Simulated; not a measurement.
# CrO2 (P4_2/mnm): Hubbard U and Hund's J by constrained RPA

How strongly is the local Coulomb interaction screened in CrO2 (P4_2/mnm)?

Main program and level: unnamed code; non-magnetic PBE, then constrained RPA, plane waves, PAW.

This is a report of a sequence of runs, with most program output left out.

### 1. The starting structure

It takes space group P4_2/mnm (No. 136, tetragonal). The conventional cell has a = 4.421 Å, b = 4.421 Å, c = 2.917 Å, α = 90.00°, β = 90.00°, γ = 90.00°. Nearest to Cr lie 6 O at 1.88 to 1.92 Å. Nearest to O lie 3 Cr at 1.88 to 1.92 Å. Farther neighbours and most contacts between anions are not listed.

As a file:

```cif
data_structure
_symmetry_space_group_name_H-M 'P 1'
_symmetry_Int_Tables_number 1
_cell_length_a 4.4210
_cell_length_b 4.4210
_cell_length_c 2.9170
_cell_angle_alpha 90.000
_cell_angle_beta 90.000
_cell_angle_gamma 90.000
_cell_volume 57.01
loop_
_atom_site_label
_atom_site_type_symbol
_atom_site_fract_x
_atom_site_fract_y
_atom_site_fract_z
_atom_site_occupancy
Cr1 Cr 0.00000 0.00000 0.00000 1
Cr2 Cr 0.50000 0.50000 0.50000 1
O3 O 0.30100 0.30100 0.00000 1
O4 O 0.19900 0.80100 0.50000 1
O5 O 0.69900 0.69900 0.00000 1
O6 O 0.80100 0.19900 0.50000 1
```

The cell and positions come from the Crystallography Open Database and are kept as given unless a step says otherwise. The program's search for lower electronic states was switched off, so nothing shows that the state found is the lowest. The default PAW set here is soft_2. Its files were made with PBE.

### 2. PBE bands and orbital weights

This step: DFT, PBE, plane waves, PAW.

Input file input.yaml:

```yaml
crystal:
  lattice:
    - [3.12611908, 2.2105, 2.2105]
    - [3.12611908, -2.2105, -2.2105]
    - [0.0, 2.06263048, -2.06263048]
  atoms:
    - { symbol: Cr, position: [0.0, 0.0, 0.0] }
    - { symbol: Cr, position: [0.5, 0.5, 0.5] }
    - { symbol: O, position: [0.301, 0.301, 0.0] }
    - { symbol: O, position: [0.199, 0.801, 0.5] }
    - { symbol: O, position: [0.699, 0.699, 0.0] }
    - { symbol: O, position: [0.801, 0.199, 0.5] }
kpoints:
  mp_grid: { grid: [8, 8, 12] }
  band_path:
    path:
      - [[0.0, 0.0, 0.0], [0.0, 0.5, 0.0], [0.5, 0.5, 0.0], [0.0, 0.0, 0.0], [0.0, 0.0, 0.5], [0.0, 0.5, 0.5], [0.5, 0.5, 0.5], [0.0, 0.0, 0.5]]
      - [[0.0, 0.5, 0.0], [0.0, 0.5, 0.5]]
      - [[0.5, 0.5, 0.0], [0.5, 0.5, 0.5]]
    npoints: 10
hamiltonian:
  xc: pbe
scf:
  occupations: { method: gaussian, width: 0.08 }
  n_extra_bands: 24
  max_iter: 150
  lower_state_search: "off"
output:
  eigenvalues: true
  fatbands: true
  write_density: true
  write_potential: true
  elf: true
  volumetric_format: npy
```

On the command line:

```sh
dft run input.yaml --threads 8 --pin off --max-ram 14745MiB --backend cpu --events-out ev --progress --plain --runs-dir out
```

Wall time 3.2 s (8 threads of Arm Neoverse V2, shared host); peak memory 0.56 GiB; 24 s of CPU time.

Electronic bands along the path, in eV, zero at the Fermi level:

```tsv
point	band 23	band 24	band 25	band 26	band 27	band 28	band 29	band 30
Γ	-1.72	-1.24	-0.78	-0.54	-0.40	-0.40	-0.40	1.64
halfway	-2.17	-1.50	-0.46	-0.17	-0.12	0.05	0.12	1.51
X	-2.06	-2.06	-0.12	-0.12	0.29	0.29	0.87	0.87
halfway	-2.54	-2.54	-0.35	-0.35	-0.04	-0.04	1.09	1.09
M	-2.60	-2.60	-0.74	-0.74	-0.38	-0.38	1.26	1.26
halfway	-2.59	-1.76	-0.71	-0.39	-0.09	0.30	0.55	1.44
Γ	-1.72	-1.24	-0.78	-0.54	-0.40	-0.40	-0.40	1.64
halfway	-3.06	-1.95	-0.33	-0.27	0.08	0.56	0.56	1.42
Z	-3.01	-3.01	0.13	0.13	0.52	0.52	1.12	1.12
halfway	-3.14	-3.14	-0.01	-0.01	0.14	0.14	1.24	1.24
R	-2.39	-2.39	-0.69	-0.69	0.14	0.14	1.32	1.32
halfway	-2.23	-2.23	-0.39	-0.39	0.15	0.15	1.06	1.06
A	-2.03	-2.03	0.16	0.16	0.19	0.19	0.51	0.51
halfway	-3.01	-2.65	-0.38	0.14	0.14	0.36	0.67	1.40
Z	-3.01	-3.01	0.13	0.13	0.52	0.52	1.12	1.12
jump to X	-2.06	-2.06	-0.12	-0.12	0.29	0.29	0.87	0.87
halfway	-2.25	-2.25	-0.14	-0.14	0.44	0.44	0.98	0.98
R	-2.39	-2.39	-0.69	-0.69	0.14	0.14	1.32	1.32
jump to M	-2.60	-2.60	-0.74	-0.74	-0.38	-0.38	1.26	1.26
halfway	-2.89	-2.89	-0.12	-0.12	0.15	0.15	0.79	0.79
A	-2.03	-2.03	0.16	0.16	0.19	0.19	0.51	0.51
```

Of the projections kept (Cr 3d, O 2p), the largest for each band there; the rest of the weight can lie on other orbitals:

```tsv
point	band 23	band 24	band 25	band 26	band 27	band 28	band 29	band 30
Γ	O 2p 0.99	O 2p 0.96	Cr 3d 0.99	Cr 3d 0.81	Cr 3d 1.00	Cr 3d 1.00	Cr 3d 0.96	Cr 3d 0.78
X	O 2p 0.95	O 2p 0.95	Cr 3d 0.79	Cr 3d 0.79	Cr 3d 0.82	Cr 3d 0.82	Cr 3d 0.69	Cr 3d 0.69
M	O 2p 0.98	O 2p 0.98	Cr 3d 0.91	Cr 3d 0.91	Cr 3d 1.00	Cr 3d 1.00	Cr 3d 0.64	Cr 3d 0.64
Γ	O 2p 0.99	O 2p 0.96	Cr 3d 0.99	Cr 3d 0.81	Cr 3d 1.00	Cr 3d 1.00	Cr 3d 0.96	Cr 3d 0.78
Z	O 2p 0.91	O 2p 0.91	Cr 3d 0.93	Cr 3d 0.93	Cr 3d 0.72	Cr 3d 0.72	Cr 3d 0.61	Cr 3d 0.61
R	O 2p 0.99	O 2p 0.99	Cr 3d 0.97	Cr 3d 0.97	Cr 3d 0.95	Cr 3d 0.95	Cr 3d 0.60	Cr 3d 0.60
```

Electrostatic potential energy in the ab plane at fractional z = 0.000, with atoms of Cr and O within 0.2 Å of it. With pseudopotentials it is smooth inside the atoms' cores, unlike the true potential.

Ten even steps from '_' (-36 eV) to '@' (16 eV), each cell a mean:
```
__..--##@@@@@@@@@@@@%%**::__
::--**%%@@@@@@@@@@%%####==::
++**%%@@@@@@@@@@**--::++##**
%%@@@@@@@@@@@@%%--____::##%%
@@@@@@@@@@@@@@%%--____--%%@@
@@@@@@@@@@@@@@%%**----**@@@@
@@@@@@@@@@@@@@%%%%%%%%@@@@@@
@@@@@@##++**%%@@@@@@@@@@@@@@
@@@@##::__..**@@@@@@@@@@@@@@
@@@@++______++@@@@@@@@@@@@@@
####**::__::##@@@@@@@@@@%%##
--==****++##@@@@@@@@@@%%**--
....==##@@@@@@@@@@@@@@**--..
__..--##@@@@@@@@@@@@%%++::__
```
Columns run along a (4.4 Å; values clipped at the 3rd and 97th percentile), rows up along b (4.4 Å). Atoms in or near the plane, at fractional coordinates: Cr at (0.00, 0.00), O at (0.30, 0.30), O at (0.70, 0.70).

Valence density in the ab plane at fractional z = 0.000, with atoms of Cr and O within 0.2 Å of it. It is the smooth field of the valence electrons, not physical close to the nuclei.

Values in e/Å³, 14 rows by 14 columns, each cell a mean:
```
15  8  2  0  0  0  0  0  0  0  0  1  4 11
 5  3  1  0  0  0  0  0  0  1  1  1  1  4
 1  0  0  0  0  0  0  0  1  3  3  2  1  1
 0  0  0  0  0  0  0  1  3  6  7  3  1  0
 0  0  0  0  0  0  0  1  3  6  6  3  1  0
 0  0  0  0  0  0  0  0  1  3  3  1  0  0
 0  0  0  0  0  0  0  0  0  1  1  0  0  0
 0  0  0  1  2  1  1  0  0  0  0  0  0  0
 0  0  1  4  5  4  1  0  0  0  0  0  0  0
 0  0  2  5  7  5  2  0  0  0  0  0  0  0
 0  1  1  4  5  4  1  0  0  0  0  0  0  0
 2  1  1  1  2  1  0  0  0  0  0  0  1  2
11  6  1  1  0  0  0  0  0  0  0  0  3  8
20 11  2  0  0  0  0  0  0  0  0  1  5 15
```
Columns run along a (4.4 Å), rows up along b (4.4 Å). Atoms in or near the plane, at fractional coordinates: Cr at (0.00, 0.00), O at (0.30, 0.30), O at (0.70, 0.70).

### 3. Constrained RPA: Cr d, bands v2 to c8, 4×4×6 mesh, medium accuracy

Constrained RPA screens the interaction with every transition except those inside the target bands, which a later many-body model would treat itself.

This step: constrained RPA on PBE, plane waves, PAW.

input.yaml, the sections that differ from step 2:

```yaml
kpoints:
  mp_grid: { grid: [8, 8, 12] }
output:
  crpa:
    kmesh: [4, 4, 6]
    target_bands: [v2, c8]
    projections: [{ species: Cr, l: d, shell: 3 }]
  local_orbitals:
    kmesh: [8, 8, 12]
    orbitals: [{ species: Cr, l: d, shell: 3 }]
    window: { bands: [v2, c8] }
    seedname: lo
# crystal, hamiltonian, scf: as in step 2
```

It took 8.1 min on 8 threads; peak memory 0.84 GiB; 61 min of CPU time.

This step gave:

```yaml
u: 3.165 eV
u_prime_inter_orbital: 2.283 eV
j: 0.4221 eV
bare_v: 17.51 eV
bare_j: 0.5663 eV
stated_bound_on_u: 0.003753 eV
u_over_bare_v: 0.1808
electrons_in_the_window: 4.000
head_of_the_constrained_inverse_dielectric_matrix: 0.1500
least_eigenvalue_of_the_projection_s_overlap: 0.5248
target_functions: 10
bands_in_the_sums: 68
r_m_s_miss_of_the_model_bands: 3.80e-4 eV
width_of_the_target_bands: 5.711 eV
weight_of_the_projected_orbitals_in_the_window: 0.7224
```

On the Cr d shell, screening brings the on-site interaction from 17.5 eV down to U = 3.17 eV.

Kanamori averages over each shell's functions. Crpa shells, by row:

```tsv
site	element	shell	orbitals	U (eV)	U' (eV)	J (eV)	bare V (eV)	bare V' (eV)	bare J (eV)	bound on U (eV)
1	Cr	3D	5	3.165	2.283	0.4221	17.51	16.27	0.5663	0.003753
2	Cr	3D	5	3.136	2.29	0.4294	17.42	16.29	0.5887	0.003674
```

Density-density elements U_iijj, eV. U matrix, by row:

```tsv
orbital	Cr1 dz2	Cr1 dxz	Cr1 dyz	Cr1 dx2-y2	Cr1 dxy	Cr2 dz2	Cr2 dxz	Cr2 dyz	Cr2 dx2-y2	Cr2 dxy
Cr1 dz2	3.081	2.379	2.527	2.102	2.066	0.596	0.604	0.588	0.605	0.605
Cr1 dxz	2.379	3.066	2.307	2.175	2.164	0.636	0.642	0.624	0.644	0.648
Cr1 dyz	2.527	2.307	3.502	2.311	2.307	0.586	0.594	0.577	0.594	0.594
Cr1 dx2-y2	2.102	2.175	2.311	3.11	2.487	0.64	0.651	0.632	0.652	0.649
Cr1 dxy	2.066	2.164	2.307	2.487	3.066	0.634	0.648	0.624	0.647	0.642
Cr2 dz2	0.596	0.636	0.586	0.64	0.634	3.162	2.4	2.469	2.187	2.11
Cr2 dxz	0.604	0.642	0.594	0.651	0.648	2.4	3.004	2.226	2.252	2.177
Cr2 dyz	0.588	0.624	0.577	0.632	0.624	2.469	2.226	3.229	2.309	2.226
Cr2 dx2-y2	0.605	0.644	0.594	0.652	0.647	2.187	2.252	2.309	3.282	2.542
Cr2 dxy	0.605	0.648	0.594	0.649	0.642	2.11	2.177	2.226	2.542	3.004
```

Exchange elements U_ijji, eV. J matrix, by row:

```tsv
orbital	Cr1 dz2	Cr1 dxz	Cr1 dyz	Cr1 dx2-y2	Cr1 dxy	Cr2 dz2	Cr2 dxz	Cr2 dyz	Cr2 dx2-y2	Cr2 dxy
Cr1 dz2	-	0.333	0.355	0.499	0.468	0.002	0.003	0.002	0.002	0.003
Cr1 dxz	0.333	-	0.472	0.427	0.44	0.006	0.004	0.004	0.003	0.007
Cr1 dyz	0.355	0.472	-	0.463	0.472	0	0.001	0.001	0	0.001
Cr1 dx2-y2	0.499	0.427	0.463	-	0.292	0.005	0.008	0.006	0.006	0.007
Cr1 dxy	0.468	0.44	0.472	0.292	-	0.003	0.007	0.004	0.005	0.004
Cr2 dz2	0.002	0.006	0	0.005	0.003	-	0.34	0.36	0.521	0.497
Cr2 dxz	0.003	0.004	0.001	0.008	0.007	0.34	-	0.449	0.453	0.446
Cr2 dyz	0.002	0.004	0.001	0.006	0.004	0.36	0.449	-	0.482	0.449
Cr2 dx2-y2	0.002	0.003	0	0.006	0.005	0.521	0.453	0.482	-	0.296
Cr2 dxy	0.003	0.007	0.001	0.007	0.004	0.497	0.446	0.449	0.296	-
```

Projected local orbitals of the target window. The electronic bands at the labelled points (eV, zero at the Fermi level; # counts the bands kept):

```tsv
point	#1	#2	#3	#4	#5	#6
Γ	-0.78	-0.54	-0.40	-0.40	-0.40	1.64
halfway	-0.46	-0.17	-0.12	0.05	0.12	1.51
X	-0.12	-0.12	0.29	0.29	0.87	0.87
halfway	-0.35	-0.35	-0.04	-0.04	1.09	1.09
M	-0.74	-0.74	-0.38	-0.38	1.26	1.26
halfway	-0.71	-0.39	-0.09	0.30	0.55	1.44
Γ	-0.78	-0.54	-0.40	-0.40	-0.40	1.64
halfway	-0.33	-0.27	0.08	0.56	0.56	1.42
Z	0.13	0.13	0.52	0.52	1.12	1.12
halfway	-0.01	-0.01	0.14	0.14	1.24	1.24
R	-0.69	-0.69	0.14	0.14	1.32	1.32
halfway	-0.39	-0.39	0.15	0.15	1.06	1.06
A	0.16	0.16	0.19	0.19	0.51	0.51
halfway	-0.38	0.14	0.14	0.36	0.67	1.40
Z	0.13	0.13	0.52	0.52	1.12	1.12
jump to X	-0.12	-0.12	0.29	0.29	0.87	0.87
halfway	-0.14	-0.14	0.44	0.44	0.98	0.98
R	-0.69	-0.69	0.14	0.14	1.32	1.32
jump to M	-0.74	-0.74	-0.38	-0.38	1.26	1.26
halfway	-0.12	-0.12	0.15	0.15	0.79	0.79
A	0.16	0.16	0.19	0.19	0.51	0.51
```

The same for Kohn-Sham, solved directly:

```tsv
point	#1	#2	#3	#4	#5	#6
Γ	-0.78	-0.54	-0.40	-0.40	-0.40	1.64
X	-0.12	-0.12	0.29	0.29	0.87	0.87
M	-0.74	-0.74	-0.38	-0.38	1.26	1.26
Γ	-0.78	-0.54	-0.40	-0.40	-0.40	1.64
Z	0.13	0.13	0.52	0.52	1.12	1.12
R	-0.69	-0.69	0.14	0.14	1.32	1.32
A	0.16	0.16	0.19	0.19	0.51	0.51
Z	0.13	0.13	0.52	0.52	1.12	1.12
X	-0.12	-0.12	0.29	0.29	0.87	0.87
R	-0.69	-0.69	0.14	0.14	1.32	1.32
M	-0.74	-0.74	-0.38	-0.38	1.26	1.26
A	0.16	0.16	0.19	0.19	0.51	0.51
```

Onsite levels, by row:

```tsv
orbital	level less Fermi level (eV)
Cr1 dz2	2.987
Cr1 dxz	0.5395
Cr1 dyz	0.2054
Cr1 dx2-y2	3.097
Cr1 dxy	0.5395
Cr2 dz2	0.5473
Cr2 dxz	1.773
Cr2 dyz	2.562
Cr2 dx2-y2	0.7133
Cr2 dxy	1.773
```

Largest distinct elements between sites. Hoppings, by row:

```tsv
from	to	cell	distance (Å)	t (eV)
Cr1 dx2-y2	Cr2 dz2	0 -1 0	3.45	0.3062
Cr1 dz2	Cr2 dyz	0 -1 -1	3.45	-0.2922
Cr1 dz2	Cr2 dx2-y2	-1 0 0	3.45	0.288
Cr1 dyz	Cr2 dyz	0 -1 0	3.45	0.2848
Cr2 dx2-y2	Cr2 dx2-y2	0 0 -1	2.917	-0.2769
Cr1 dyz	Cr1 dx2-y2	0 0 -1	2.917	0.2753
Cr1 dx2-y2	Cr2 dyz	0 0 -1	3.45	0.2512
Cr2 dyz	Cr1 dx2-y2	1 0 1	3.45	0.2468
Cr2 dyz	Cr2 dyz	0 0 -1	2.917	0.2196
Cr2 dxy	Cr1 dxz	0 0 0	3.45	-0.2042
Cr2 dz2	Cr1 dz2	1 0 0	3.45	0.1963
Cr2 dz2	Cr2 dz2	0 0 -1	2.917	-0.1864
```

### 4. Constrained RPA: Cr d + anion p, bands v14 to c8, 4×4×6 mesh, medium accuracy

input.yaml, the sections that differ from step 3:

```yaml
output:
  crpa:
    kmesh: [4, 4, 6]
    target_bands: [v14, c8]
    projections: [{ species: Cr, l: d, shell: 3 }, { species: O, l: p, shell: 2 }]
  local_orbitals:
    kmesh: [8, 8, 12]
    orbitals: [{ species: Cr, l: d, shell: 3 }, { species: O, l: p, shell: 2 }]
    window: { bands: [v14, c8] }
    seedname: lo
# crystal, kpoints, hamiltonian, scf: as in step 3
```

The job ended after 15 min (8 threads; peak memory 1.1 GiB).

Numbers from this step:

```yaml
u: 12.53 eV
u_prime_inter_orbital: 11.20 eV
j: 0.6645 eV
bare_v: 22.30 eV
bare_j: 0.7946 eV
stated_bound_on_u: 0.01538 eV
u_over_bare_v: 0.5621
electrons_in_the_window: 28.00
head_of_the_constrained_inverse_dielectric_matrix: 0.5080
least_eigenvalue_of_the_projection_s_overlap: 0.7914
target_functions: 22
bands_in_the_sums: 68
r_m_s_miss_of_the_model_bands: 7.65e-5 eV
width_of_the_target_bands: 12.76 eV
weight_of_the_projected_orbitals_in_the_window: 0.9621
```

On the Cr d shell, screening brings the on-site interaction from 22.3 eV down to U = 12.53 eV.

Kanamori averages over each shell's functions. Crpa shells, by row:

```tsv
site	element	shell	orbitals	U (eV)	U' (eV)	J (eV)	bare V (eV)	bare V' (eV)	bare J (eV)	bound on U (eV)
1	Cr	3D	5	12.53	11.2	0.6645	22.3	20.68	0.7946	0.01538
2	Cr	3D	5	12.53	11.2	0.6651	22.29	20.69	0.7983	0.01537
3	O	2P	3	10.5	8.885	0.8075	20.48	18.48	1.001	0.01197
4	O	2P	3	10.49	8.886	0.8092	20.48	18.48	1.002	0.01194
5	O	2P	3	10.5	8.885	0.8075	20.48	18.48	1.001	0.01197
6	O	2P	3	10.49	8.886	0.8092	20.48	18.48	1.002	0.01194
```

Projected local orbitals of the target window. Electronic bands along the path, in eV, zero at the Fermi level; # counts the bands kept:

```tsv
point	#11	#12	#13	#14	#15	#16	#17	#18
Γ	-1.72	-1.24	-0.78	-0.54	-0.40	-0.40	-0.40	1.64
halfway	-2.17	-1.50	-0.46	-0.17	-0.12	0.05	0.12	1.51
X	-2.06	-2.06	-0.12	-0.12	0.29	0.29	0.87	0.87
halfway	-2.54	-2.54	-0.35	-0.35	-0.04	-0.04	1.09	1.09
M	-2.60	-2.60	-0.74	-0.74	-0.38	-0.38	1.26	1.26
halfway	-2.59	-1.76	-0.71	-0.39	-0.09	0.30	0.55	1.44
Γ	-1.72	-1.24	-0.78	-0.54	-0.40	-0.40	-0.40	1.64
halfway	-3.06	-1.95	-0.33	-0.27	0.08	0.56	0.56	1.42
Z	-3.01	-3.01	0.13	0.13	0.52	0.52	1.12	1.12
halfway	-3.14	-3.14	-0.01	-0.01	0.14	0.14	1.24	1.24
R	-2.39	-2.39	-0.69	-0.69	0.14	0.14	1.32	1.32
halfway	-2.23	-2.23	-0.39	-0.39	0.15	0.15	1.06	1.06
A	-2.03	-2.03	0.16	0.16	0.19	0.19	0.51	0.51
halfway	-3.01	-2.65	-0.38	0.14	0.14	0.36	0.67	1.40
Z	-3.01	-3.01	0.13	0.13	0.52	0.52	1.12	1.12
jump to X	-2.06	-2.06	-0.12	-0.12	0.29	0.29	0.87	0.87
halfway	-2.25	-2.25	-0.14	-0.14	0.44	0.44	0.98	0.98
R	-2.39	-2.39	-0.69	-0.69	0.14	0.14	1.32	1.32
jump to M	-2.60	-2.60	-0.74	-0.74	-0.38	-0.38	1.26	1.26
halfway	-2.89	-2.89	-0.12	-0.12	0.15	0.15	0.79	0.79
A	-2.03	-2.03	0.16	0.16	0.19	0.19	0.51	0.51
```

The same for Kohn-Sham, solved directly:

```tsv
point	#11	#12	#13	#14	#15	#16	#17	#18
Γ	-1.72	-1.24	-0.78	-0.54	-0.40	-0.40	-0.40	1.64
X	-2.06	-2.06	-0.12	-0.12	0.29	0.29	0.87	0.87
M	-2.60	-2.60	-0.74	-0.74	-0.38	-0.38	1.26	1.26
Γ	-1.72	-1.24	-0.78	-0.54	-0.40	-0.40	-0.40	1.64
Z	-3.01	-3.01	0.13	0.13	0.52	0.52	1.12	1.12
R	-2.39	-2.39	-0.69	-0.69	0.14	0.14	1.32	1.32
A	-2.03	-2.03	0.16	0.16	0.19	0.19	0.51	0.51
Z	-3.01	-3.01	0.13	0.13	0.52	0.52	1.12	1.12
X	-2.06	-2.06	-0.12	-0.12	0.29	0.29	0.87	0.87
R	-2.39	-2.39	-0.69	-0.69	0.14	0.14	1.32	1.32
M	-2.60	-2.60	-0.74	-0.74	-0.38	-0.38	1.26	1.26
A	-2.03	-2.03	0.16	0.16	0.19	0.19	0.51	0.51
```

Onsite levels, by row:

```tsv
orbital	level less Fermi level (eV)
Cr1 dz2	0.4546
Cr1 dxz	-0.7658
Cr1 dyz	-0.8178
Cr1 dx2-y2	0.5217
Cr1 dxy	-0.7658
Cr2 dz2	-0.7642
Cr2 dxz	-0.1304
Cr2 dyz	0.2458
Cr2 dx2-y2	-0.5936
Cr2 dxy	-0.1304
O3 pz	-2.979
O3 px	-3.598
O3 py	-2.979
O4 pz	-3.448
O4 px	-2.658
O4 py	-3.448
O5 pz	-2.979
O5 px	-3.598
O5 py	-2.979
O6 pz	-3.448
O6 px	-2.658
O6 py	-3.448
```

Largest distinct elements between sites. Hoppings, by row:

```tsv
from	to	cell	distance (Å)	t (eV)
Cr1 dz2	O6 pz	-1 0 0	1.917	-2.166
Cr1 dx2-y2	O3 px	0 0 0	1.882	2
Cr1 dx2-y2	O6 py	-1 0 -1	1.917	1.901
O6 pz	Cr2 dyz	0 0 0	1.882	1.44
Cr1 dxz	O5 pz	-1 -1 0	1.882	1.184
Cr1 dz2	O5 px	-1 -1 0	1.882	1.155
Cr2 dxy	O3 pz	0 0 1	1.917	1.11
O4 py	Cr2 dz2	0 0 0	1.882	-1.11
Cr1 dxz	O4 px	0 -1 -1	1.917	-1.109
Cr2 dyz	O5 px	0 0 1	1.917	-1.103
Cr2 dx2-y2	O6 pz	0 0 0	1.882	-1.087
Cr1 dyz	O4 pz	0 -1 0	1.917	-1.077
```

### 5. The windows together

Times are wall times on 8 threads of Arm Neoverse V2, shared host, good to a factor of about two.

```tsv
target	bands	functions	width (eV)	bare V (eV)	U (eV)	U′ (eV)	J (eV)	U/V	time
Cr d	v2–c8	10	5.71	17.51	3.17	2.28	0.42	0.18	8.1 min
Cr d + anion p	v14–c8	22	12.76	22.30	12.53	11.20	0.66	0.56	15 min
```

### 6. Outcome

- Cr d: U 3.17 eV, U′ 2.28 eV, J 0.42 eV, bare V 17.5 eV
- Cr d + anion p: U 12.53 eV, U′ 11.20 eV, J 0.66 eV, bare V 22.3 eV
- method: constrained RPA on non-magnetic PBE, 4×4×6 mesh, static; search for lower states off

What this shows: For Cr d, screening cuts the on-site interaction from 17.51 eV to 3.17 eV (18 %), while J goes only from 0.57 eV to 0.42 eV: the monopole is screened far more than the multipoles. U − 2J differs from U′ by +0.04 eV, so the Kanamori relation holds well. U is 0.55 times the width of the target bands. With the window Cr d + anion p U becomes 12.53 eV and the bare V 22.30 eV, so U/V goes from 0.18 to 0.56. The parent state is non-magnetic and the interaction static (zero frequency); U depends on the window and the orbitals, so it belongs to this model alone. The bands cross the Fermi level under this constraint, which need not be the crystal's state: magnetic order, correlation or a lattice distortion may open a gap. A window that holds the anion p bands defines a model with explicit ligands; its U belongs to that model and is not the U of DFT+U.

[Paths, hosts, dates, memory and timing lines, banners, echoed tables and standing remarks are left out of the program output.]

[Logs are printed without paths, hosts, clocks, repeated set-up lines and the standing remarks that a program may print on its own settings, such as how far it seeks lower states.]

[Runs of the session that timed out or met a known fault of the program may be left out.]

[Hosts, paths, dates, database ids (printed as entryN), source tags and the programs' standing remarks are cut or masked in the printed files.]
